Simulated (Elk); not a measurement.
# PbF2 (Fluorocronite): optical spectra by all-electron TDDFT kernels and BSE

Wanted: ε₂ and ε(0) of PbF2 (Fluorocronite) at five levels, with cost.

Program: Elk 11.2.3 (patched build). Level of theory: PBE with a scissors shift, linear response and BSE, all-electron APW+lo. Results are calculated unless marked as measured.

The database entry behind the starting cell differs from later determinations by our own check (0.1 to 0.3 % short, probably kX units), so it need not match the best structure at ambient conditions.

### 1. Set-up

It takes space group Fm-3m (No. 225, cubic). Conventional cell: a = 5.927 Å, b = 5.927 Å, c = 5.927 Å, α = 90.00°, β = 90.00°, γ = 90.00°. Pb has 8 F at 2.57 Å nearest. Nearest to F lie 4 Pb at 2.57 Å. Farther neighbours and most contacts between anions are not listed.

Structure file:

```cif
data_structure
_symmetry_space_group_name_H-M 'Fm-3m'
_symmetry_Int_Tables_number 225
_cell_length_a 5.9273
_cell_length_b 5.9273
_cell_length_c 5.9273
_cell_angle_alpha 90.000
_cell_angle_beta 90.000
_cell_angle_gamma 90.000
_cell_volume 208.25
loop_
_atom_site_label
_atom_site_type_symbol
_atom_site_symmetry_multiplicity
_atom_site_Wyckoff_symbol
_atom_site_fract_x
_atom_site_fract_y
_atom_site_fract_z
_atom_site_occupancy
Pb1 Pb 4 a 0.00000 0.00000 0.00000 1
F1 F 8 c 0.25000 0.75000 0.75000 1
```

The cell and positions come from the Crystallography Open Database and are kept as given unless a step says otherwise. This is not the form that PbF2 usually takes at ambient conditions. Spin-orbit coupling is left out unless a step names it.

### 2. Ground state

elk.in reads:

```
tasks
  0

xctype
  20

rgkmax
  7.0

gmaxvr
  14.0

lmaxo
  7

lorbcnd
  .true.

tshift
  .false.

ngridk
  6 6 6

swidth
  0.0005

maxscl
  80

sppath
  './'

avec
  0.0000000000 5.6005057265 5.6005057265
  5.6005057265 0.0000000000 5.6005057265
  5.6005057265 5.6005057265 -0.0000000000

atoms
  2
  'Pb.in'
  1
  0.0000000000 0.0000000000 0.0000000000
  'F.in'
  2
  0.2500000000 0.2500000000 0.2500000000
  0.7500000000 0.7500000000 0.7500000000
```

Run with:

```
$ OMP_NUM_THREADS=8 elk > log
```

Numbers of over 12 decimals in the logs are rounded to 6 here.

What it wrote:

```text
┌─────────────────────────┐
│ Elk code version 11.2.3 │
└─────────────────────────┘

All units are atomic (Hartree, Bohr, etc.)

┌─────────────────────────────────────────────────┐
│ Ground-state run starting from atomic densities │
└─────────────────────────────────────────────────┘

Lattice vectors :
   0.000000000       5.600505726       5.600505726
   5.600505726       0.000000000       5.600505726
   5.600505726       5.600505726      -0.000000000

Reciprocal lattice vectors :
 -0.5609480299      0.5609480299      0.5609480299
  0.5609480299     -0.5609480299      0.5609480299
  0.5609480299      0.5609480299     -0.5609480299

Unit cell volume      :    351.3271661
Brillouin zone volume :   0.7060376691

Muffin-tin inner radius fraction :   0.1000000000E-01

Nuclei treated as point charges

Species : 1 (Pb)
 parameters loaded from : Pb.in
 name : lead
 nuclear charge    :   -82.00000000
 electronic charge :    82.00000000
 atomic mass :    377702.4943
 muffin-tin radius :    2.800000000
 number of radial points in muffin-tin :   1393
 inner part over the whole radius :   0.9993555083E-02
 number on inner part of muffin-tin    :   1001
 approximate nuclear radius :   0.1047603524E-03
 number of mesh points to nuclear radius :    525
 atomic positions (lattice), magnetic fields (Cartesian) :
  1 :   0.00000000  0.00000000  0.00000000    0.00000000  0.00000000  0.00000000

Species : 2 (F)
 parameters loaded from : F.in
 name : fluorine
 nuclear charge    :   -9.000000000
 electronic charge :    9.000000000
 atomic mass :    34631.97045
 muffin-tin radius :    2.000000000
 number of radial points in muffin-tin :    593
 inner part over the whole radius :   0.9949055222E-02
 number on inner part of muffin-tin    :    410
 approximate nuclear radius :   0.5278478738E-04
 number of mesh points to nuclear radius :    175
 atomic positions (lattice), magnetic fields (Cartesian) :
  1 :   0.25000000  0.25000000  0.25000000    0.00000000  0.00000000  0.00000000
  2 :  -0.25000000 -0.25000000 -0.25000000    0.00000000  0.00000000  0.00000000

Total number of atoms per unit cell :    3
Total muffin-tin volume :    158.9729659
 ratio of muffin-tin to unit cell volume :   0.4524926655

Spin treatment :
 spin-unpolarised

Number of Bravais lattice symmetries :   48
Number of crystal symmetries         :   48
Crystal has inversion symmetry
Real symmetric eigensolver will be used

k-point grid :      6     6     6
k-point offset :    0.000000000       0.000000000       0.000000000
k-point set is reduced with full crystal symmetry group
Total number of k-points :       16

Muffin-tin radius times maximum |G+k| :    7.000000000
 using average radius
Maximum |G+k| for APW functions       :    3.088235294
Maximum (1/2)|G+k|²                   :    4.768598616
Maximum |G| for potential and density :    14.00000000
[...]
Fermi                       :    -0.114956
 sum of occupied eigenvalues :     -13063.125372375
 electron kinetic            :      24573.014330941
 core electron kinetic       :      24390.600880174
 Coulomb                     :     -45290.151169560
 Coulomb potential           :     -37090.476657757
 nuclear-nuclear             :     -1522.8630064548
 electron-nuclear            :     -50469.587366426
 Hartree                     :      6702.2992033209
 Madelung                    :     -26744.912840681
 xc potential                :     -545.66304555866
 exchange                    :     -405.95641924038
 correlation                 :     -5.660939
 electron entropic           :    -0.10951399657863E-11
 total energy                :     -21128.754197225

Density of states at Fermi energy :   0.1998905643E-06
 (states/Hartree/unit cell)

Estimated indirect band gap :   0.1926168064
 from k-point 16 to k-point 13
Estimated direct band gap   :   0.1940789969
 at k-point 13

Charges :
 core                        :    72.00000000
 valence                     :    28.00000000
 interstitial                :    1.721678770
 muffin-tins (core leakage)
  species : 1 (Pb)
   atom 1                    :    79.78741405     (  0.1217959138E-02)
  species : 2 (F)
   atom 1                    :    9.245453591     ( -0.2954245488E-06)
   atom 2                    :    9.245453591     ( -0.2954245488E-06)
 total in muffin-tins        :    98.27832123
 total calculated charge     :    99.99804424
 total charge                :    100.0000000
 error                       :   0.1955756414E-02

[... loops left out ...]

┌──────────────────┐
│ Loop number : 17 │
└──────────────────┘

Energies :
 Fermi                       :     0.43555509249857E-01
 sum of occupied eigenvalues :     -13052.269486802
 electron kinetic            :      24569.976924828
 core electron kinetic       :      24389.318381631
 Coulomb                     :     -45287.365384240
 Coulomb potential           :     -37084.551322273
 nuclear-nuclear             :     -1522.8630064548
 electron-nuclear            :     -50469.570401974
 Hartree                     :      6705.0680241881
 Madelung                    :     -26745.089723104
 xc potential                :     -537.69508935716
 exchange                    :     -405.49062191878
 correlation                 :     -5.661304
 electron entropic           :    -0.11641986837326E-11
 total energy                :     -21128.540385181

Density of states at Fermi energy :   0.1998926192E-06
 (states/Hartree/unit cell)

Estimated indirect band gap :   0.1635696584
 from k-point 15 to k-point 13
Estimated direct band gap   :   0.1680461093
 at k-point 13

Charges :
 core                        :    72.00000000
 valence                     :    28.00000000
 interstitial                :    1.963326836
 muffin-tins (core leakage)
  species : 1 (Pb)
   atom 1                    :    80.05152952     (  0.1158790548E-02)
  species : 2 (F)
   atom 1                    :    8.992571821     ( -0.2954233387E-06)
   atom 2                    :    8.992571821     ( -0.2954233387E-06)
 total in muffin-tins        :    98.03667316
 total calculated charge     :    99.99807415
 total charge                :    100.0000000
 error                       :   0.1925848123E-02

┌──────────────────────────────┐
│ Self-consistent loop stopped │
└──────────────────────────────┘

Warning : core states of species 1 leak from the muffin-tin :   0.1158790548E-02

Wrote STATE.OUT
```

It took 9.6 s on 8 threads of Intel Xeon Platinum 8488C (Sapphire Rapids), shared host; peak memory 0.19 GiB.

Gap 4.45 eV, least direct gap 4.57 eV on this mesh.

### 3. TB09 potential

The TB09 potential is fitted to give wider gaps than a GGA at the cost of a density functional; the difference of the two least direct gaps sets the scissors shift.

elk.in: that of step 2 with these lines changed.

```diff
@@ -4,3 +4,3 @@
 xctype
-  20
+  100 208 12
 
@@ -28,3 +28,12 @@
 maxscl
-  80
+  35
+
+mixtype
+  3
+
+epspot
+  1.e-5
+
+epsengy
+  1.0
```

Run with:

```
$ OMP_NUM_THREADS=8 elk > log
```

What it wrote:

```text
┌─────────────────────────┐
│ Elk code version 11.2.3 │
└─────────────────────────┘

All units are atomic (Hartree, Bohr, etc.)

┌─────────────────────────────────────────────────┐
│ Ground-state run starting from atomic densities │
└─────────────────────────────────────────────────┘

Lattice vectors :
   0.000000000       5.600505726       5.600505726
   5.600505726       0.000000000       5.600505726
   5.600505726       5.600505726      -0.000000000

Reciprocal lattice vectors :
 -0.5609480299      0.5609480299      0.5609480299
[...]
atom 1                    :    79.98034014     (  0.1034996058E-02)
  species : 2 (F)
   atom 1                    :    9.196994791     ( -0.2954292460E-06)
   atom 2                    :    9.196994791     ( -0.2954292460E-06)
 total in muffin-tins        :    98.37432973
 total calculated charge     :    99.99814255
 total charge                :    100.0000000
 error                       :   0.1857445844E-02

Tran-Blaha '09 constant c :    1.467742653

┌──────────────────────────────┐
│ Self-consistent loop stopped │
└──────────────────────────────┘

Warning : core states of species 1 leak from the muffin-tin :   0.1034996058E-02

Wrote STATE.OUT
[key lines of the parts left out:]
total energy                :     -20716.494267519
```

Run time: 40 s. Hardware: 8 threads; peak memory 0.36 GiB.

Gap 5.93 eV, least direct gap 5.99 eV on this mesh. The potential's own target was not met, but the gap had settled. The shift taken is 1.421 eV.

### 4. Shifted mesh for spectra

Spectra converge faster on a mesh shifted off the symmetry points, so the states are solved again there.

elk.in: that of step 3 with these lines changed.

```diff
@@ -4,3 +4,3 @@
 xctype
-  100 208 12
+  20
 
@@ -22,3 +22,3 @@
 ngridk
-  6 6 6
+  4 4 4
 
@@ -28,12 +28,9 @@
 maxscl
-  35
+  80
 
-mixtype
-  3
+vkloff
+  0.05 0.15 0.25
 
-epspot
-  1.e-5
-
-epsengy
-  1.0
+nempty
+  10
```

Run with:

```
$ OMP_NUM_THREADS=8 elk > log
```

What it wrote:

```text
┌─────────────────────────┐
│ Elk code version 11.2.3 │
└─────────────────────────┘

All units are atomic (Hartree, Bohr, etc.)

┌─────────────────────────────────────────────────┐
│ Ground-state run starting from atomic densities │
└─────────────────────────────────────────────────┘

Lattice vectors :
   0.000000000       5.600505726       5.600505726
   5.600505726       0.000000000       5.600505726
   5.600505726       5.600505726      -0.000000000

Reciprocal lattice vectors :
 -0.5609480299      0.5609480299      0.5609480299
[...]
muffin-tins (core leakage)
  species : 1 (Pb)
   atom 1                    :    80.05158358     (  0.1158824571E-02)
  species : 2 (F)
   atom 1                    :    8.992525969     ( -0.2954230900E-06)
   atom 2                    :    8.992525969     ( -0.2954230900E-06)
 total in muffin-tins        :    98.03663552
 total calculated charge     :    99.99809387
 total charge                :    100.0000000
 error                       :   0.1906125480E-02

┌──────────────────────────────┐
│ Self-consistent loop stopped │
└──────────────────────────────┘

Warning : core states of species 1 leak from the muffin-tin :   0.1158824571E-02

Wrote STATE.OUT
[key lines of the parts left out:]
total energy                :     -21128.540329443
```

It took 16 s on 8 threads; peak memory 0.22 GiB.

Gap 4.45 eV, least direct gap 4.63 eV on this mesh.

### 5. Independent particles

The simplest spectrum: a sum over transitions, no local fields.

elk.in: that of step 4 with these lines changed.

```diff
@@ -1,3 +1,4 @@
 tasks
-  0
+  120
+  121
 
@@ -24,8 +25,2 @@
 
-swidth
-  0.0005
-
-maxscl
-  80
-
 vkloff
@@ -35,2 +30,20 @@
   10
+
+swidth
+  0.00551
+
+scissor
+  0.05221
+
+gmaxrf
+  2.5
+
+wplot
+  299 100 0
+  0.0 0.5510
+
+optcomp
+  1 1
+  2 2
+  3 3
```

Run with:

```
$ OMP_NUM_THREADS=8 elk > log
```

What it wrote:

```text
┌─────────────────────────────────┐
│ Elk code version 11.2.3 started │
└─────────────────────────────────┘

Info(readinput): the functional depends on the density's gradient
 muffin-tin radial points multiplied by    2.00000
 (not where nrmtscf is given)

┌────────────────────┐
│ Current task : 120 │
└────────────────────┘

Info(genpmat): 1 of 64 k-points
Info(genpmat): 2 of 64 k-points
[... further progress lines ...]

Info(writepmat):
 momentum matrix elements written to file PMAT.OUT

┌────────────────────┐
│ Current task : 121 │
└────────────────────┘
Info(dielectric): 1 of 64 k-points
Info(dielectric): 2 of 64 k-points
[... further progress lines ...]

Info(dielectric):
 dielectric tensor written to EPSILON_ij.OUT
 optical conductivity written to SIGMA_ij.OUT
 for components
  i = 1, j = 1
  i = 2, j = 2
  i = 3, j = 3

┌──────────────────┐
│ Elk code stopped │
└──────────────────┘
```

Run time: 2.5 s. Hardware: 8 threads; peak memory 0.14 GiB.

ε(0) = 3.21, tallest peak 5.80 at 8.57 eV.

### 6. RPA with local fields

Local fields come in through the Hartree kernel.

elk.in: that of step 5 with these lines changed.

```diff
@@ -1,4 +1,3 @@
 tasks
-  120
-  121
+  320
 
@@ -38,3 +37,3 @@
 gmaxrf
-  2.5
+  1.5
 
@@ -48,2 +47,5 @@
   3 3
+
+fxctype
+  1
```

Run with:

```
$ OMP_NUM_THREADS=8 elk > log
```

What it wrote:

```text
┌─────────────────────────────────┐
│ Elk code version 11.2.3 started │
└─────────────────────────────────┘

Info(readinput): the functional depends on the density's gradient
 muffin-tin radial points multiplied by    2.00000
 (not where nrmtscf is given)

┌────────────────────┐
│ Current task : 320 │
└────────────────────┘
Info(tddftlr): 1 of 64 k-points
Info(tddftlr): 2 of 64 k-points
[... further progress lines ...]

Info(tddftlr):
 Dielectric tensor written to EPSILON_TDDFT_ij.OUT
 Inverse written to EPSINV_TDDFT_ij.OUT
 Macroscopic part written to EPSM_TDDFT_ij.OUT
 for components
  i = 1, j = 1
  i = 2, j = 2
  i = 3, j = 3

 Faraday angle parameters Δδ and Δβ written to FARADAY.OUT
 MOKE Kerr angle written to KERR_TDDFT.OUT
 Magnetic linear dichroism (MLD) spectrum written to MLD.OUT

 Note that the q-vector is zero and therefore the head of the
 tensor is a 3 × 3 matrix and the wings are 3 × ngrf matrices

┌──────────────────┐
│ Elk code stopped │
└──────────────────┘
```

Elapsed: 5 s, on 8 threads; peak memory 0.15 GiB; 32 s of CPU time.

ε(0) = 2.92, tallest peak 5.59 at 9.48 eV.

### 7. Bootstrap kernel

The bootstrap kernel is long-ranged and tied to the screening, and can bind an exciton.

elk.in: that of step 6 with these lines changed.

```diff
@@ -49,3 +49,3 @@
 fxctype
-  1
+  210
```

Run with:

```
$ OMP_NUM_THREADS=8 elk > log
```

What it wrote:

```text
┌─────────────────────────────────┐
│ Elk code version 11.2.3 started │
└─────────────────────────────────┘

Info(readinput): the functional depends on the density's gradient
 muffin-tin radial points multiplied by    2.00000
 (not where nrmtscf is given)

┌────────────────────┐
│ Current task : 320 │
└────────────────────┘
Info(tddftlr): 1 of 64 k-points
Info(tddftlr): 2 of 64 k-points
[... further progress lines ...]
Info(tddftlr): done 10 bootstrap iterations
 head of matrix v⁻¹⸍² f_xc v⁻¹⸍² :   0.2407736949
  multiplied by -4π gives α :   -3.025651484

Info(tddftlr):
 Dielectric tensor written to EPSILON_TDDFT_ij.OUT
 Inverse written to EPSINV_TDDFT_ij.OUT
 Macroscopic part written to EPSM_TDDFT_ij.OUT
 for components
  i = 1, j = 1
  i = 2, j = 2
  i = 3, j = 3

 Faraday angle parameters Δδ and Δβ written to FARADAY.OUT
 MOKE Kerr angle written to KERR_TDDFT.OUT
 Magnetic linear dichroism (MLD) spectrum written to MLD.OUT

 Note that the q-vector is zero and therefore the head of the
 tensor is a 3 × 3 matrix and the wings are 3 × ngrf matrices

┌──────────────────┐
│ Elk code stopped │
└──────────────────┘
```

It took 5.1 s on 8 threads; peak memory 0.15 GiB.

ε(0) = 3.47, tallest peak 8.67 at 6.67 eV.

### 8. Adiabatic LDA kernel

A local kernel lacks the 1/q² term that binds excitons in a solid.

elk.in: that of step 7 with these lines changed.

```diff
@@ -49,3 +49,3 @@
 fxctype
-  210
+  3
```

Run with:

```
$ OMP_NUM_THREADS=8 elk > log
```

What it wrote:

```text
┌─────────────────────────────────┐
│ Elk code version 11.2.3 started │
└─────────────────────────────────┘

Info(readinput): the functional depends on the density's gradient
 muffin-tin radial points multiplied by    2.00000
 (not where nrmtscf is given)

┌────────────────────┐
│ Current task : 320 │
└────────────────────┘
Info(tddftlr): 1 of 64 k-points
Info(tddftlr): 2 of 64 k-points
[... further progress lines ...]

Info(tddftlr):
 Dielectric tensor written to EPSILON_TDDFT_ij.OUT
 Inverse written to EPSINV_TDDFT_ij.OUT
 Macroscopic part written to EPSM_TDDFT_ij.OUT
 for components
  i = 1, j = 1
  i = 2, j = 2
  i = 3, j = 3

 Faraday angle parameters Δδ and Δβ written to FARADAY.OUT
 MOKE Kerr angle written to KERR_TDDFT.OUT
 Magnetic linear dichroism (MLD) spectrum written to MLD.OUT

 Note that the q-vector is zero and therefore the head of the
 tensor is a 3 × 3 matrix and the wings are 3 × ngrf matrices

┌──────────────────┐
│ Elk code stopped │
└──────────────────┘
```

Elapsed: 5.8 s, on 8 threads; peak memory 0.15 GiB.

ε(0) = 3.06, tallest peak 5.88 at 9.48 eV.

### 9. Inverse dielectric matrix

The static inverse dielectric matrix screens the electron-hole attraction in the next steps.

elk.in: that of step 8 with these lines changed.

```diff
@@ -1,3 +1,3 @@
 tasks
-  320
+  180
 
@@ -37,3 +37,3 @@
 gmaxrf
-  1.5
+  2.5
 
@@ -47,5 +47,2 @@
   3 3
-
-fxctype
-  3
```

Run with:

```
$ OMP_NUM_THREADS=8 elk > log
```

What it wrote:

```text
┌─────────────────────────────────┐
│ Elk code version 11.2.3 started │
└─────────────────────────────────┘

Info(readinput): the functional depends on the density's gradient
 muffin-tin radial points multiplied by    2.00000
 (not where nrmtscf is given)

┌────────────────────┐
│ Current task : 180 │
└────────────────────┘

Info(epsinv): 1 of 8 q-points
Info(epsinv): 2 of 8 q-points
[... further progress lines ...]

Info(writeepsinv):
 inverse RPA dielectric function, ϵ⁻¹(G,G',q,w), written to EPSINV.OUT

┌──────────────────┐
│ Elk code stopped │
└──────────────────┘
```

The job ended after 81 s (8 threads; peak memory 0.15 GiB).

### 10. BSE

Light makes an electron and a hole together. The Bethe-Salpeter equation adds their screened attraction and their exchange, in a window of bands around the gap.

elk.in: that of step 9 with these lines changed.

```diff
@@ -1,3 +1,5 @@
 tasks
-  180
+  185
+  186
+  187
 
@@ -48,2 +50,8 @@
 
+nvbse
+  4
+
+ncbse
+  4
+
 sppath
```

Run with:

```
$ OMP_NUM_THREADS=8 elk > log
```

What it wrote:

```text
┌─────────────────────────────────┐
│ Elk code version 11.2.3 started │
└─────────────────────────────────┘

Info(readinput): the functional depends on the density's gradient
 muffin-tin radial points multiplied by    2.00000
 (not where nrmtscf is given)

┌────────────────────┐
│ Current task : 185 │
└────────────────────┘

Info(writehmlbse): setting up BSE Hamiltonian matrix
Info(hmlxbse): 1 of 64 k-points
Info(hmlxbse): 2 of 64 k-points
[... further progress lines ...]

Info(writehmlbse): BSE Hamiltonian matrix written to HMLBSE.OUT

┌────────────────────┐
│ Current task : 186 │
└────────────────────┘
Info(writeevbse): diagonalising the BSE Hamiltonian matrix

Info(writeevbse):
 BSE eigenvectors and eigenvalues written to EVBSE.OUT
 BSE eigenvalues written to EIGVAL_BSE.OUT

┌────────────────────┐
│ Current task : 187 │
└────────────────────┘

Info(dielectric_bse):
 dielectric tensor written to EPSILON_BSE_ij.OUT
 for components
  i = 1, j = 1
  i = 2, j = 2
  i = 3, j = 3

┌──────────────────┐
│ Elk code stopped │
└──────────────────┘
```

Elapsed: 46 s, on 8 threads; peak memory 0.23 GiB; 5.4 min of CPU time.

ε(0) = 2.94, tallest peak 10.7 at 5.47 eV; lowest state 5.144 eV.

The ε₂, BSE has structure finer than the step of the table below, so its rows give means over 0.5 eV, whole bins alone (the curve runs from 0 to 14.9 eV). Peaks (eV: height): 5.47: 10.7, 6.47: 4.72, 7.37: 4.28.

Broadening 0.15 eV; scissors 1.42 eV from TB09; shifted mesh; transition window only; mean of xx, yy and zz. Limits: finite bands, cutoff and mesh; coarse k mesh; exciton not shown settled in the k mesh. The ε₂, BSE by photon energy; means over each step:

```csv
photon energy (eV),"ε₂, BSE"
0.5,0.00790
1.0,0.0165
1.5,0.0269
2.0,0.0403
2.5,0.0596
3.0,0.0900
3.5,0.145
4.0,0.271
4.5,0.719
5.0,4.94
5.5,7.84
6.0,3.43
6.5,4.00
7.0,3.50
7.5,3.76
8.0,2.15
8.5,1.55
9.0,1.49
9.5,1.36
10.0,0.906
10.5,0.829
11.0,0.492
11.5,0.270
12.0,0.197
12.5,0.235
13.0,0.288
13.5,0.302
14.0,0.142
14.5,0.0956
```

[end of part 1 of 2]

[Paths, hosts, dates, memory and timing lines, banners, echoed tables and standing remarks are left out of the program output.]

[Logs are printed without paths, hosts, clocks, repeated set-up lines and the standing remarks that a program may print on its own settings, such as how far it seeks lower states.]

[Runs of the session that timed out or met a known fault of the program may be left out.]

[Hosts, paths, dates, database ids (printed as entryN), source tags and the programs' standing remarks are cut or masked in the printed files.]
